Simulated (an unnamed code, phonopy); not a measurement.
## KF (Carobbiite): free energy at 300 K against volume, fitted and tested on a withheld row

System: KF (Carobbiite), 1 K and 1 F in the cell, space group Fm-3m. From the study “How KF (Carobbiite, Fm-3m) expands on warming”.

Method: DFT LDA, scalar-relativistic, plane waves, PAW (unnamed code).

The table, with one value held back:

```
volume (Å³/atom)  free energy at 300 K (meV/atom)
          17.201                                ?
          17.461                             5.23
          17.578                             4.92
          17.963                             5.18
          18.357                             7.25
          18.759                            10.98
           19.17                            16.24
```

Fit the rows given and predict the free energy at 300 K at volume = 17.201 Å³/atom.

**Law.** Energy against volume follows the Birch–Murnaghan form, which is a polynomial in the Eulerian strain: third order, a cubic in t = (V/17.963)^(−2/3) − 1. In symbols, E = c0 + c1 t + c2 t² + c3 t³, with free energy at 300 K in meV/atom.

**Fit.** Least squares on 6 rows gives c0 = 5.1796, c1 = -82.1851, c2 = 4371.1 and c3 = 3869.01.

| volume (Å³/atom) | t | computed | fit | computed − fit |
| --- | --- | --- | --- | --- |
| 17.461 | 0.019076 | 5.23 | 5.229 | 0.001 |
| 17.578 | 0.014549 | 4.92 | 4.921 | -0.001 |
| 17.963 | 0 | 5.18 | 5.180 | 0.000 |
| 18.357 | -0.01436 | 7.25 | 7.250 | 0.000 |
| 18.759 | -0.028493 | 10.98 | 10.980 | 0.000 |
| 19.17 | -0.042429 | 16.24 | 16.240 | 0.000 |

The slope vanishes at t = 0.009286, so the minimum lies at V = 17.963 × (1 + t)^(−3/2) = 17.72 Å³/atom. There B = V d²E/dV² = (4/9)(1 + t)² (d²E/dt²) / V = 36.7 GPa.

**Prediction.** At volume = 17.201 Å³/atom, t = 0.029319, so the law predicts 6.625 meV/atom. The computed value is 6.61 meV/atom, 0.015 below the prediction. The row lies beyond the fitted rows, so this is an extrapolation.

Wall times in the study that this comes from, which may hold more runs than are used here (unnamed code, KF, 2 atoms), all on 4 threads of Arm Neoverse V1, shared host:

| run | level | k-mesh | cutoff | q-mesh | runs | wall time |
| --- | --- | --- | --- | --- | --- | --- |
| SCF | LDA | 6×6×6 | 420 eV | – | 1 | 0.31 s |
| cell relaxation | LDA | 8×8×8 | 420 eV | – | 3 | 0.69 to 2.3 s each |
| DFPT phonons and thermal expansion | LDA | 8×8×8 | 487.2 eV | 2×2×2 | 1 | 1.8 min |
| DFPT phonons and thermal expansion | LDA | 8×8×8 | 487.2 eV | 4×4×4 | 1 | 9.4 min |
| cell relaxation | PBE | 8×8×8 | 420 eV | – | 1 | 3.3 s |
| DFPT phonons and thermal expansion | PBE | 8×8×8 | 487.2 eV | 4×4×4 | 1 | 12 min |

[Logs are printed without paths, hosts, clocks, repeated set-up lines and the standing remarks that a program may print on its own settings, such as how far it seeks lower states.]

[Hosts, paths, dates, database ids (printed as entryN), source tags and the programs' standing remarks are cut or masked in the printed files.]

[A step with changed settings may run another functional than the one named; its input shows which.]
